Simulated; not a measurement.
# The gap of TlGaSe2 (I4/mcm): a ladder of methods and an error budget, part 3 of 3

The study climbs from cheap functionals to G0W0 on TlGaSe2 (I4/mcm) and then asks what each convergence step is worth.

Density functionals, hybrids, G0W0, plane waves, PAW. Known limits of the many-body steps: not at the basis limit; no spin-orbit coupling.

So far. Step 11 (G0W0, 4×4×4 mesh, 956 empty bands, screening to 160 eV): Against the run with 4×4×4 mesh, 338 empty bands, screening to 80 eV, the gap moves by +0.14 eV. Step 12 (G0W0@HSE06, 4×4×4 mesh, 956 empty bands, screening to …): Against the run with 4×4×4 mesh, 956 empty bands, screening to 160 eV on PBE, the gap moves by +0.28 eV, while the start moved by +0.52 eV.

In doubt: masses and optical values from hybrid runs of this build are listed as unsure (step 12), which bears on the screening that GW takes from such a start.

## 13. G0W0@PBE, 4×4×4 mesh, 956 empty bands, screening to 160 eV, plasmon pole

A plasmon pole stands in for the full frequency dependence of the screening; this run shows what that costs in accuracy.

This step: G0W0 on PBE, plane waves, PAW.

input.yaml

```yaml
crystal:
  lattice:
    - [-4.0265, 4.0265, 3.2085]
    - [4.0265, -4.0265, 3.2085]
    - [4.0265, 4.0265, -3.2085]
  atoms:
    - { symbol: Tl, position: [0.25, 0.25, 0.0] }
    - { symbol: Tl, position: [0.75, 0.75, 0.0] }
    - { symbol: Ga, position: [0.75, 0.25, 0.5] }
    - { symbol: Ga, position: [0.25, 0.75, 0.5] }
    - { symbol: Se, position: [0.657, 0.157, 0.814] }
    - { symbol: Se, position: [0.157, 0.343, 0.5] }
    - { symbol: Se, position: [0.343, 0.843, 0.186] }
    - { symbol: Se, position: [0.843, 0.657, 0.5] }
kpoints:
  mp_grid: { grid: [4, 4, 4] }
hamiltonian:
  xc: pbe
scf:
  occupations: { method: fixed }
gw:
  n_empty_bands: 956
  ecut_chi: 160.0
  qp_bands: [v2, c2]
  qp_kpoints: band_edges
  screening: { model: godby_needs }
```

Run with:

```
> dft run input.yaml --threads 3 --pin off --max-ram 64512MiB --backend cuda --events-out ev --progress --plain --runs-dir out --devices 1 --max-vram 24GiB  # rebuilt from the run's record
```

Numbers of over 12 decimals in the logs are rounded to 6 here.

What it wrote:

```text
GPUs: using 1 of 1 available (devices: 1).
[...]
GPU FFT provider: cuFFT
GPU libraries: cuBLAS 13.8.2, cuFFT 12.4.0, cuSOLVER 12.3.4
Crystal: 8 atoms, lattice volume = 208.074 Å³
Basis set: ecut = 420 eV, 4047 PW (Γ)
Bands: 70, of which v1, the nominal top of the filled ones, is band 58 counted from 1 (57 counted from 0)
Symmetry: 16 space group operations
[...]
k-points: 13 of 64
[...]
2    60      9.6113    -8.4309    -3.5773   -12.0615  0.8164     9.6646     9.6646  root
[...]
12    57      6.9973   -17.2651     1.8588   -14.6553  0.7804     6.2421     6.2463  root
    12    58      7.6064   -17.5593     1.1163   -15.7321  0.7914     6.8927     6.8954  root
    12    59      8.0701    -8.4330    -3.0740   -11.4502  0.8173     8.0134     8.0134  root
    12    60     10.4869   -10.6113    -4.0358   -14.9418  0.7934    10.7819    10.7816  root
[key lines of the parts left out:]
SCF converged after 7 iterations
Free energy (F): -52335.018325 eV
Fermi energy:    7.606381 eV
```

Elapsed: 85 s, on 1 × NVIDIA H100 80GB HBM3 (shared by 3 runs) with 3 threads of AMD EPYC 7R13 (Zen 3), shared host; peak memory 7.9 GiB; 3.1 min of CPU time.

Numbers from this step:

```yaml
bands_summed: 1014
plasmon_pole_fit_frequency: 27.73 eV
rpa_eps_infinity_on_this_mesh_eigenvalues: 8.738, 8.738, 9.285
plane_waves_in_the_screening_matrix: 987
g0w0_gap_on_the_mesh: 1.118 eV
k_of_the_valence_top: -0.5, -0.5, -0.5
k_of_the_conduction_bottom: -0.5, -0.5, -0.5
starting_gap_on_the_mesh: 0.4638 eV
least_direct_g0w0_gap_on_the_computed_points: 1.118 eV
```

Against the run with 4×4×4 mesh, 956 empty bands, screening to 160 eV, the gap moves by −0.05 eV.

## 14. G0W0@r2SCAN, 4×4×4 mesh, 956 empty bands, screening to 160 eV

This step: G0W0 on r2SCAN, plane waves, PAW.

Edit input.yaml of step 13 so:

```diff
@@ -17,3 +17,3 @@
 hamiltonian:
-  xc: pbe
+  xc: r2scan
 scf:
@@ -25,2 +25,2 @@
   qp_kpoints: band_edges
-  screening: { model: godby_needs }
+  screening: { model: contour_deformation }
```

What it wrote:

```text
GPUs: using 1 of 1 available (devices: 1).
[...]
GPU FFT provider: cuFFT
GPU libraries: cuBLAS 13.8.2, cuFFT 12.4.0, cuSOLVER 12.3.4
Crystal: 8 atoms, lattice volume = 208.074 Å³
Basis set: ecut = 500 eV, 5271 PW (Γ), exchange–correlation on 192×192×192 points (64 copies of the dense FFT grid, shifted against one another)
Bands: 70, of which v1, the nominal top of the filled ones, is band 58 counted from 1 (57 counted from 0)
[...]
2    60      9.7847    -9.4076    -3.6830   -13.3204  0.7915    10.0153    10.0146  root
[...]
12    57      6.6905   -17.3630     1.8230   -15.0289  0.7558     6.1743     6.1794  root
    12    58      7.3362   -17.6616     1.0552   -16.0661  0.7741     6.7916     6.7960  root
    12    59      8.1501    -8.3075    -3.0665   -11.3663  0.8057     8.1424     8.1424  root
    12    60     10.5614   -10.4904    -4.0439   -14.8574  0.7798    10.8861    10.8844  root
[key lines of the parts left out:]
SCF converged after 8 iterations
Free energy (F): -52415.618814 eV
Fermi energy:    7.336246 eV
```

Wall time 75 s (1 × NVIDIA H100 80GB HBM3 (shared by 3 runs) with 3 threads); peak memory 5 GiB.

This step gave:

```
bands summed                                 : 1014
RPA ε∞ on this mesh (eigenvalues)            : 7.176, 7.176, 7.931
plane waves in the screening matrix          : 987
G0W0 gap on the mesh                         : 1.346 eV
k of the valence top                         : -0.5, -0.5, -0.5
k of the conduction bottom                   : -0.5, -0.5, -0.5
starting gap on the mesh                     : 0.8138 eV
least direct G0W0 gap on the computed points : 1.346 eV
```

Against the run with 4×4×4 mesh, 956 empty bands, screening to 160 eV on HSE06, the gap moves by −0.09 eV, while the start moved by −0.17 eV.

## 15. The ladder

Times are wall times on 1 × NVIDIA H100 80GB HBM3 (shared by 3 runs) with 3 threads of AMD EPYC 7R13 (Zen 3), shared host, good to a factor of about two. G0W0 rows are gaps on the mesh, lowered by the amount that the mesh misses the start's edges, a rough step that assumes the same correction there.

| level | gap (eV) | least direct gap (eV) | time |
| --- | --- | --- | --- |
| PBE | 0.47 | 0.47 | 10 s |
| LDA | 0.33 | 0.33 | 17 s |
| PBE+SOC | 0.28 | 0.28 | 7 s |
| r2SCAN | 0.81 | 0.81 | 5.1 s |
| HSE06 | 0.98 | 0.99 | 71 s |
| PBE0 | 1.59 | 1.60 | 68 s |
| DDH-PBE0 | 0.93 | 0.94 | 89 s |
| G0W0@PBE (338 empty bands) | 1.02 | - | 29 s |
| G0W0@PBE (956 empty bands) | 1.16 | - | 70 s |
| G0W0@HSE06 (956 empty bands) | 1.44 | - | 3.3 min |
| G0W0@PBE (956 empty bands, plasmon pole) | 1.12 | - | 85 s |
| G0W0@r2SCAN (956 empty bands) | 1.35 | - | 75 s |

## 16. Adding up the best estimate

| term | eV | running total (eV) |
| --- | --- | --- |
| G0W0 on the mesh, top rung | 1.164 | 1.164 |
| to the limit, by a line in one over the bands through the two top rungs | +0.090 | 1.254 |

Changes that are not added in, each against a run with equal bands and cutoff:

```
                                 change     eV
                            start HSE06  +0.28
plasmon pole in place of full frequency  −0.05
                           start r2SCAN  +0.18
```

## 17. What came out

```json
{
  "PBE gap": "0.47 eV, direct",
  "HSE06": "0.98 eV",
  "PBE0": "1.59 eV",
  "DDH-PBE0": "0.93 eV",
  "G0W0, top rung on the mesh": "1.16 eV",
  "best estimate, G0W0@PBE": "1.25 eV",
  "GW settings of the top rung": "4×4×4 mesh, 956 empty bands, screening to 160 eV",
  "known limits": "one-shot GW, static lattice; one k mesh, untested; no spin-orbit coupling"
}
```

The best estimate for G0W0@PBE is 1.25 eV, direct on the mesh, against 0.47 eV at the start. The limit rests on the two highest rungs, unchecked by another pair. Of the changes left open the largest, +0.28 eV, comes from starting at HSE06. Among the functionals HSE06 comes nearest: −0.27 eV from the estimate. DDH-PBE0 is about as near. That ranking leans on the start chosen for G0W0. The RPA ε∞ on the GW mesh averages 8.9 against 9.3 from perturbation theory, which takes a denser mesh of its own and holds the xc response as well. Spin-orbit coupling changes the PBE gap by −0.18 eV, but with so narrow a gap the bands may invert, so it is not added. All runs took 13 min, 60 % of it in G0W0. Where an edge is built on 6p states of lead, bismuth or thallium, scalar-relativistic gaps usually stand too wide, by a few tenths to over one eV.

[Paths, hosts, dates, memory and timing lines, banners, echoed tables and standing remarks are left out of the program output.]

[Logs are printed without paths, hosts, clocks, repeated set-up lines and the standing remarks that a program may print on its own settings, such as how far it seeks lower states.]

[Runs of the session that timed out or met a known fault of the program may be left out.]

[Cells called generated may have been cut or substituted from an entry of the Crystallography Open Database or the Materials Project.]

[Hosts, paths, dates, database ids (printed as entryN), source tags and the programs' standing remarks are cut or masked in the printed files.]
